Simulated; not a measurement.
## CrNi2: which magnetic order is lowest

Wanted: the moments of CrNi2 and the energy of each order that was tried.

Main program and level: unnamed code; PBEsol; plane-wave spin-polarised DFT, collinear, default PAW files, self-consistent single point.

**1. Set-up**

It takes space group Immm (No. 71, orthorhombic). Conventional cell: a = 2.449 Å, b = 3.532 Å, c = 7.352 Å, α = 90.00°, β = 90.00°, γ = 90.00°. Nearest to Cr lie 2 Cr at 2.45 Å and 10 Ni at 2.45 to 2.47 Å. Nearest to Ni lie 7 Ni at 2.45 to 2.47 Å and 5 Cr at 2.45 to 2.47 Å. Farther neighbours are not listed.

Structure file:

```cif
data_structure
_symmetry_space_group_name_H-M 'Immm'
_symmetry_Int_Tables_number 71
_cell_length_a 2.4486
_cell_length_b 3.5324
_cell_length_c 7.3524
_cell_angle_alpha 90.000
_cell_angle_beta 90.000
_cell_angle_gamma 90.000
_cell_volume 63.59
loop_
_atom_site_label
_atom_site_type_symbol
_atom_site_symmetry_multiplicity
_atom_site_Wyckoff_symbol
_atom_site_fract_x
_atom_site_fract_y
_atom_site_fract_z
_atom_site_occupancy
Cr1 Cr 2 a 0.00000 0.00000 0.00000 1
Ni1 Ni 4 i 0.00000 0.00000 0.66656 1
```

**2. Run 1 (ferro +++)**

The density is converged from the given moments; the state reached depends on that start.

All moments start parallel, the simplest order.

input.yaml reads:

```yaml
crystal:
  lattice:
    - [-1.22427981, 1.76621008, 3.67618988]
    - [1.22427981, -1.76621008, 3.67618988]
    - [1.22427981, 1.76621008, -3.67618988]
  atoms:
    - { symbol: Cr, position: [0.0, 0.0, 0.0], spin: 2.5 }
    - { symbol: Ni, position: [0.66655583, 0.66655583, 0.0], spin: 1.0 }
    - { symbol: Ni, position: [0.33344417, 0.33344417, 0.0], spin: 1.0 }
magnetization:
  spin_polarized: true
kpoints:
  mp_grid: { grid: [16, 16, 16] }
hamiltonian:
  xc: pbesol
scf:
  occupations: { method: fermi_dirac, width: 0.05 }
  lower_state_search: "off"
checkpoint:
  write: ground.run
  compress: false
  write_wavefunctions: false
  write_every: 100000
```

Run with:

```sh
$ dft run input.yaml --threads 2 --pin off --max-ram 5120MiB --backend cpu --events-out ev --progress --plain --runs-dir out
```

Numbers of over 12 decimals in the logs are rounded to 6 here.

The log of the run:

```text
basis.fft_grid_basis auto: the FFT boxes are laid along the combinations [[1, 0, 1], [0, 1, 1], [0, 0, 1]] of the cell's own vectors, 3.532, 2.449 and 4.258 Å long. The dense box has 24×18×30 points. Along the cell's own vectors, as sized, it would have 30×30×30, 2.08 times as many. Of the 8 symmetry operations that the crystal satisfies within crystal.symmetry.tolerance (time reversal apart; of a slab, those that ke [...]
Engine: dft, aarch64-unknown-linux-gnu
Pseudopotentials: kind: paw
Pseudopotential: Cr, paw, valence charge 14, recommended cutoff 420 eV (normal), Cr.paw
Pseudopotential: Ni, paw, valence charge 18, recommended cutoff 420 eV (normal), Ni.paw
Functional definition: PBEsol
  exchange = pbesol_x
  correlation = pbesol_c
Crystal: 3 atoms, lattice volume = 31.797 Å³
Basis set: ecut = 420 eV, 605 PW (Γ), FFT grids on a1+a3, a2+a3, a3
Bands: 33, of which v1, the nominal top of the filled ones, is band 25 counted from 1 (24 counted from 0)
Symmetry: 8 space group operations
Space group: Immm (ITA 71), of the structure as read, at distance tolerance 3.2e-5 Å
Magnetic group: BNS 71.533 (UNI 631), of the structure as read, at distance tolerance 3.2e-5 Å
k-points: 621 of 4096
Non-local potential: Cr, projectors of the file, l = 0: 3, l = 1: 2, l = 2: 3, l = 3: 1
Non-local potential: Ni, projectors of the file, l = 0: 3, l = 1: 2, l = 2: 3, l = 3: 1
PAW form: soft (Blöchl's): semilocal exchange-correlation on the pseudo side does not see the compensation charge
PAW frozen core: Cr, regenerated for the run's functional, and the local potential with it (the file was generated under x = pbe(κ = 0.804, μ = 0.219515), c = pbe(β = 0.066725))
PAW frozen core: Ni, regenerated for the run's functional, and the local potential with it (the file was generated under x = pbe(κ = 0.804, μ = 0.219515), c = pbe(β = 0.066725))
PAW one-centre angular grid: Cr, 590 points (default); XC on 64 Gauss nodes
PAW one-centre angular grid: Ni, 590 points (default); XC on 64 Gauss nodes
Initial density: superposition of atomic densities (chi_scale 0.1, normalization cell)
Starting moments: Σ|m| = 4.5 μB on 3 of 3 sites
Initial wavefunctions: pseudopotential atomic-orbital guess
Functional: x = pbesol(κ = 0.804, μ = 0.123457), c = pbesol(β = 0.046)
SCF iter   1: F=—  HF=-14965.497839 eV  |F-HF|=—  |Δ(HF+E_count)|=         —  Δρ=2.82e-1 (↑2.82e-1 ↓2.19e-1)  dr2=6.38e1  dr2_m=7.02e0  M=0.900 μB ∫|m|=0.978 μB  β_m=0.30  ethr=3.10e-3  ⟨swp⟩=4.7  Hψ=132562  notcnv=0
preconditioner: auto → Kerker (q_TF=auto, 2.942 Å⁻¹)  [metal: Δε(μ)=0.001 eV  Ē_g=9.784 eV  σ=0.050 eV  W_gap=0.01  n_scr=10 (ndim 8)  ℏωp=33.6 eV  f_vac=0.000  D(μ)=0.93/eV (n_scr^D=6)]
spin=Collinear: Kerker preconditioning applied to the charge; magnetization (m = ρ↑ − ρ↓) channel mixes plain (no charge-response kernel on spin).
SCF iter   2: F=—  HF=-14960.532678 eV  |F-HF|=—  |Δ(HF+E_count)|=    4.97e0  Δρ=1.71e-1 (↑1.71e-1 ↓1.46e-1)  dr2=1.98e1  dr2_m=6.98e-1  M=2.053 μB ∫|m|=2.130 μB  β_m=0.30  ethr=3.10e-3  ⟨swp⟩=3.7  Hψ=95382  notcnv=0  defer=2471
SCF iter   3: F=—  HF=-14959.830041 eV  |F-HF|=—  |Δ(HF+E_count)|=   7.03e-1  Δρ=1.24e-1 (↑1.24e-1 ↓1.12e-1)  dr2=1.19e1  dr2_m=2.03e0  M=1.002 μB ∫|m|=1.119 μB  β_m=0.30  ethr=3.10e-3  ⟨swp⟩=3.1  Hψ=92371  notcnv=0  defer=1759
SCF iter   4: F=—  HF=-14959.306418 eV  |F-HF|=—  |Δ(HF+E_count)|=   5.24e-1  Δρ=8.24e-2 (↑8.24e-2 ↓7.84e-2)  dr2=5.99e0  dr2_m=3.86e-1  M=1.429 μB ∫|m|=1.540 μB  β_m=0.30  ethr=3.10e-3  ⟨swp⟩=2.5  Hψ=77143  notcnv=0  defer=2024
SCF iter   5: F=—  HF=-14960.217227 eV  |F-HF|=—  |Δ(HF+E_count)|=   9.11e-1  Δρ=1.25e-1 (↑1.25e-1 ↓1.14e-1)  dr2=1.54e1  dr2_m=1.05e0  M=0.742 μB ∫|m|=0.848 μB  β_m=0.30  ethr=3.10e-3  ⟨swp⟩=3.2  Hψ=79864  notcnv=0  defer=1889
SCF iter   6: F=—  HF=-14959.172661 eV  |F-HF|=—  |Δ(HF+E_count)|=    1.04e0  Δρ=3.50e-2 (↑3.48e-2 ↓3.50e-2)  dr2=3.07e-2  dr2_m=3.48e-1  M=0.863 μB ∫|m|=0.976 μB  β_m=0.30  ethr=3.10e-3  ⟨swp⟩=2.1  Hψ=60123  notcnv=0  defer=2038
SCF iter   7: F=—  HF=-14959.200523 eV  |F-HF|=—  |Δ(HF+E_count)|=   2.79e-2  Δρ=2.95e-2 (↑2.85e-2 ↓2.95e-2)  dr2=1.01e-2  dr2_m=2.43e-1  M=0.767 μB ∫|m|=0.877 μB  β_m=0.30  ethr=6.15e-5  ⟨swp⟩=1.8  Hψ=48977  notcnv=0  defer=1877
SCF iter   8: F=—  HF=-14959.220859 eV  |F-HF|=—  |Δ(HF+E_count)|=   2.03e-2  Δρ=2.53e-2 (↑2.53e-2 ↓2.47e-2)  dr2=4.54e-2  dr2_m=1.72e-1  M=0.688 μB ∫|m|=0.791 μB  β_m=0.30  ethr=2.03e-5  ⟨swp⟩=2.0  Hψ=71698  notcnv=0  defer=1877
Mixer restart at iter 8: flushing history
spin-set hold released at iteration 8 (site moments contracting): the magnetisation degrees of freedom join the quasi-Newton model from the next iteration; the mixer history was flushed
SCF iter   9: F=—  HF=-14959.237632 eV  |F-HF|=—  |Δ(HF+E_count)|=   1.68e-2  Δρ=2.16e-2 (↑2.16e-2 ↓1.92e-2)  dr2=2.14e-2  dr2_m=1.15e-1  M=0.630 μB ∫|m|=0.730 μB  β_m=0.65  ethr=2.03e-5  ⟨swp⟩=2.0  Hψ=61607  notcnv=0  defer=1877
[...]
SCF iter  16: F=—  HF=-14959.288358 eV  |F-HF|=—  |Δ(HF+E_count)|=   1.53e-4  Δρ=6.86e-4 (↑5.46e-4 ↓6.86e-4)  dr2=4.66e-4  dr2_m=2.21e-6  M=0.003 μB ∫|m|=0.005 μB  β_m=0.95  ethr=2.99e-8  ⟨swp⟩=2.3  Hψ=72697  notcnv=0  defer=1413
SCF iter  17: F=—  HF=-14959.288336 eV  |F-HF|=—  |Δ(HF+E_count)|=   2.13e-5  Δρ=6.96e-5 (↑6.89e-5 ↓6.96e-5)  dr2=3.35e-6  dr2_m=5.41e-7  M=-0.002 μB ∫|m|=0.003 μB  β_m=0.86  ethr=2.99e-8  ⟨swp⟩=2.0  Hψ=56818  notcnv=0  defer=1409
SCF iter  18: F=—  HF=-14959.288336 eV  |F-HF|=—  |Δ(HF+E_count)|=   1.96e-7  Δρ=3.29e-5 (↑3.29e-5 ↓2.17e-5)  dr2=6.68e-7  dr2_m=3.31e-8  M=-0.001 μB ∫|m|=0.001 μB  β_m=0.86  ethr=6.70e-9  ⟨swp⟩=2.0  Hψ=47143  notcnv=0  defer=1409
iter 19 did not close the SCF: its close was put off for a magnetic moment that had not settled (scf_convergence_deferred on its scf_iter line)
SCF iter  19: F=-14959.288336 eV  HF=-14959.288336 eV  |F-HF|=6.16e-9  |Δ(HF+E_count)|=   7.39e-9  Δρ=8.44e-6 (↑8.44e-6 ↓3.07e-6)  dr2=9.53e-9  dr2_m=7.82e-9  M=-0.000 μB ∫|m|=0.000 μB  β_m=0.93  ethr=2.00e-10  ⟨swp⟩=2.0  Hψ=106356  notcnv=0
iter 20 did not close the SCF: its close was put off for a magnetic moment that had not settled (scf_convergence_deferred on its scf_iter line)
SCF iter  20: F=-14959.288336 eV  HF=-14959.288336 eV  |F-HF|=6.72e-9  |Δ(HF+E_count)|=   7.46e-9  Δρ=4.52e-6 (↑1.97e-6 ↓4.52e-6)  dr2=7.71e-9  dr2_m=1.15e-9  M=-0.000 μB ∫|m|=0.000 μB  β_m=0.97  ethr=1.91e-11  ⟨swp⟩=1.5  Hψ=113525  notcnv=0
iter 21 did not close the SCF: its close was put off for a magnetic moment that had not settled (scf_convergence_deferred on its scf_iter line)
SCF iter  21: F=-14959.288336 eV  HF=-14959.288336 eV  |F-HF|=5.38e-10  |Δ(HF+E_count)|=  7.66e-10  Δρ=1.50e-6 (↑1.50e-6 ↓7.14e-7)  dr2=6.04e-10  dr2_m=1.75e-10  M=-0.000 μB ∫|m|=0.000 μB  β_m=0.87  ethr=1.54e-11  ⟨swp⟩=1.1  Hψ=92948  notcnv=0
SCF iter  22: F=-14959.288336 eV  HF=-14959.288336 eV  |F-HF|=5.38e-10  |Δ(HF+E_count)|=  1.60e-10  Δρ=1.15e-6 (↑1.15e-6 ↓6.78e-7)  dr2=5.06e-10  dr2_m=3.74e-11  M=-0.000 μB ∫|m|=0.000 μB  ethr=1.21e-12  ⟨swp⟩=2.0  Hψ=109778  notcnv=0
WARN: the starting moments were not kept: the SCF closed with an absolute magnetisation of 2.0e-5 μB, where they sum to 4.5 μB in size (3 sites). That is at most 0.1 of that sum. Measured as dr2_m measures the in/out step, that magnetisation stands 2.6e-10 eV from none, at or under the dr2_threshold of 1.0e-7 eV: it is no larger than a step whose dr2_m would equal this threshold. The system may hold no moment; this S [...]
SCF 1 converged in 22 iterations: F = -14959.288336 eV  dr2 = 5.06e-10
  greatest PAW one-centre occupation: 1.001 electrons in one spin orbital (limit 2), on the Ni atom at site 2 (counted from 0), in its partial waves of l = 1
SCF converged after 22 iterations
Magnetization: -0.0000 μB (25.0000 up, 25.0000 down)
Absolute magnetization: 0.0000 μB (∫|ρ↑−ρ↓|, with the PAW one-centre terms)
Spin contamination: 0.0000 ħ² per cell (⟨S²⟩ above its minimum at these occupations)
Per-site moments (μB) at R_I (Å): [(-1.0094420653062613e-5, 1.010031), (-4.069618079518403e-6, 1.010031), (-4.069618079817145e-6, 1.010031)]
Free energy (F): -14959.288336 eV
Harris-Foulkes:  -14959.288336 eV  (|F-HF|=5.38e-10)
Internal energy: -14959.264400 eV  (E = F + TS)
E sigma→0 (E₀):  -14959.276368 eV
Entropy (-TS):   -0.023937 eV (-7.979 meV/atom)
Fermi energy:    19.625240 eV
--- Per-component energies (eV) ---
  E_band       = -666.909806
  E_kinetic    = 911.352167
  E_local      = -7989.491616  (includes V_loc(G=0)·N_el)
  E_nonlocal   = 1347.117001
  E_hartree    = 3370.281354
  E_xc         = -310.065593
  E_vxc        = -399.555036  (∫ρ·V_xc dr)
  E_paw        = -4352.017267  (= ΣΔE_a)
  E_vpaw       = -1276.893863  (= ΣTr[D̂ρ^β])
  E_aug_tail   = 0.001440  (compensation charges beyond the density's cutoff)
  E_ewald      = -7936.996463
  E_core_change = 0.554577  (= ΣΔE_core)
  E_smearing   = -0.023937  (= −TS)
  E_closure    = 0.000000  (closes the sum)
  Σ components = -14959.288336   (vs F -14959.288336, Δ=0.00e0)
```

It took 64 s on 2 threads of Arm Neoverse V2, shared host; peak memory 1.1 GiB.

The site moment vanishes on all atoms.

The run ends non-magnetic by the rule used here (no moment over 0.15 μB; the largest is 0.000).

**3. Run 2 (antiferro q=(0,1/2,1/2) +−+−−+)**

Wavevectors q are in fractions of the reciprocal vectors of the first cell as typed.

Opposed moments come next; the k mesh has the same density, so that energies compare.

The cell is doubled to 6 atoms to hold this order.

input.yaml, the sections that differ from step 2:

```yaml
crystal:
  lattice:
    - [-1.22427981, 1.76621008, 3.67618988]
    - [2.44855962, -3.53242016, 7.35237976]
    - [2.44855962, 0.0, 0.0]
  atoms:
    - { symbol: Cr, position: [0.0, 0.0, 0.0], spin: 2.5 }
    - { symbol: Cr, position: [0.0, 0.5, 0.0], spin: -2.5 }
    - { symbol: Ni, position: [0.66655583, 0.333277915, 0.0], spin: 1.0 }
    - { symbol: Ni, position: [0.66655583, 0.833277915, 0.0], spin: -1.0 }
    - { symbol: Ni, position: [0.33344417, 0.166722085, 0.0], spin: -1.0 }
    - { symbol: Ni, position: [0.33344417, 0.666722085, 0.0], spin: 1.0 }
kpoints:
  mp_grid: { grid: [16, 8, 16] }
# magnetization, hamiltonian, scf, checkpoint: as in step 2
```

The log of the run:

```text
[...]
Crystal: 6 atoms, lattice volume = 63.593 Å³
Basis set: ecut = 420 eV, 1219 PW (Γ)
Bands: 66, of which v1, the nominal top of the filled ones, is band 50 counted from 1 (49 counted from 0)
Symmetry: 4 space group operations
[...]
k-points: 554 of 2048
[...]
Starting moments: Σ|m| = 9 μB on 6 of 6 sites
Starting magnetic order: antiferromagnet; a translation exchanges its spin sublattices: spin-degenerate at every k-point
[...]
SCF iter   1: F=—  HF=-29931.271493 eV  |F-HF|=—  |Δ(HF+E_count)|=         —  Δρ=2.46e-1 (↑2.46e-1 ↓2.46e-1)  dr2=1.27e2  dr2_m=1.23e1  M=0.000 μB ∫|m|=2.497 μB  β_m=0.30  ethr=3.10e-3  ⟨swp⟩=4.0  Hψ=107815  notcnv=0  defer=836
[...]
SCF iter  22: F=-29918.576673 eV  HF=-29918.576673 eV  |F-HF|=8.21e-9  |Δ(HF+E_count)|=   1.03e-9  Δρ=1.76e-6 (↑1.76e-6 ↓1.76e-6)  dr2=8.35e-9  dr2_m=1.58e-11  M=0.000 μB ∫|m|=0.000 μB  ethr=8.44e-12  ⟨swp⟩=1.0  Hψ=89659  notcnv=0
[...]
SCF 1 converged in 22 iterations: F = -29918.576673 eV  dr2 = 8.35e-9
[...]
SCF converged after 22 iterations
Magnetization: 0.0000 μB (50.0000 up, 50.0000 down)
Absolute magnetization: 0.0000 μB (∫|ρ↑−ρ↓|, with the PAW one-centre terms)
[...]
Per-site moments (μB) at R_I (Å): [(-4.5378590358203115e-6, 1.010031), (4.5378590358203115e-6, 1.010031), (-1.3270778202458767e-6, 1.010031), (1.3270778202458771e-6, 1.010031), (1.3270778202325e-6, 1.010031), (-1.3270778202324997e-6, 1.010031)]
Free energy (F): -29918.576673 eV
[...]
Internal energy: -29918.528799 eV  (E = F + TS)
E sigma→0 (E₀):  -29918.552736 eV
Entropy (-TS):   -0.047874 eV (-7.979 meV/atom)
Fermi energy:    19.625252 eV
[...]
```

It took 2.1 min on 2 threads; peak memory 2.4 GiB.

The site moment vanishes on all atoms.

The run ends non-magnetic by the rule used here (no moment over 0.15 μB; the largest is 0.000).

**4. Outcome**

```yaml
lowest_state_found: non-magnetic
starts_that_kept_a_moment: 0 of 2
```

In words: None of the 2 starts keeps a moment, so these runs find no magnetism at this level; orders in larger cells may still exist. The runs' energies spread over under 0.001 meV an atom.

To bear in mind: Only free energies at a smearing of 0.05 eV are compared; with states at the Fermi level the differences shift at zero width. Only 1 distinct end states were reached, which is no proof of the ground state: further patterns and wavevectors are not in the ranking. The cell is a computed entry of a database, at its computed volume; whether it is the phase that this substance takes at low temperature was not checked, so the results belong to this structure alone. The program's own search for lower states was off in the run that this rests on.

[Logs and program files are shortened in this print: banners, set-up blocks, solver, clock and traceback lines can be left out without a mark of their own.]

[Logs are printed without paths, hosts, clocks, repeated set-up lines and the standing remarks that a program may print on its own settings, such as how far it seeks lower states.]

[Hosts, paths, dates, database ids (printed as entryN), source tags and the programs' standing remarks are cut or masked in the printed files.]

[Where a cell is said to come from a database of computed structures, the database is the Materials Project.]
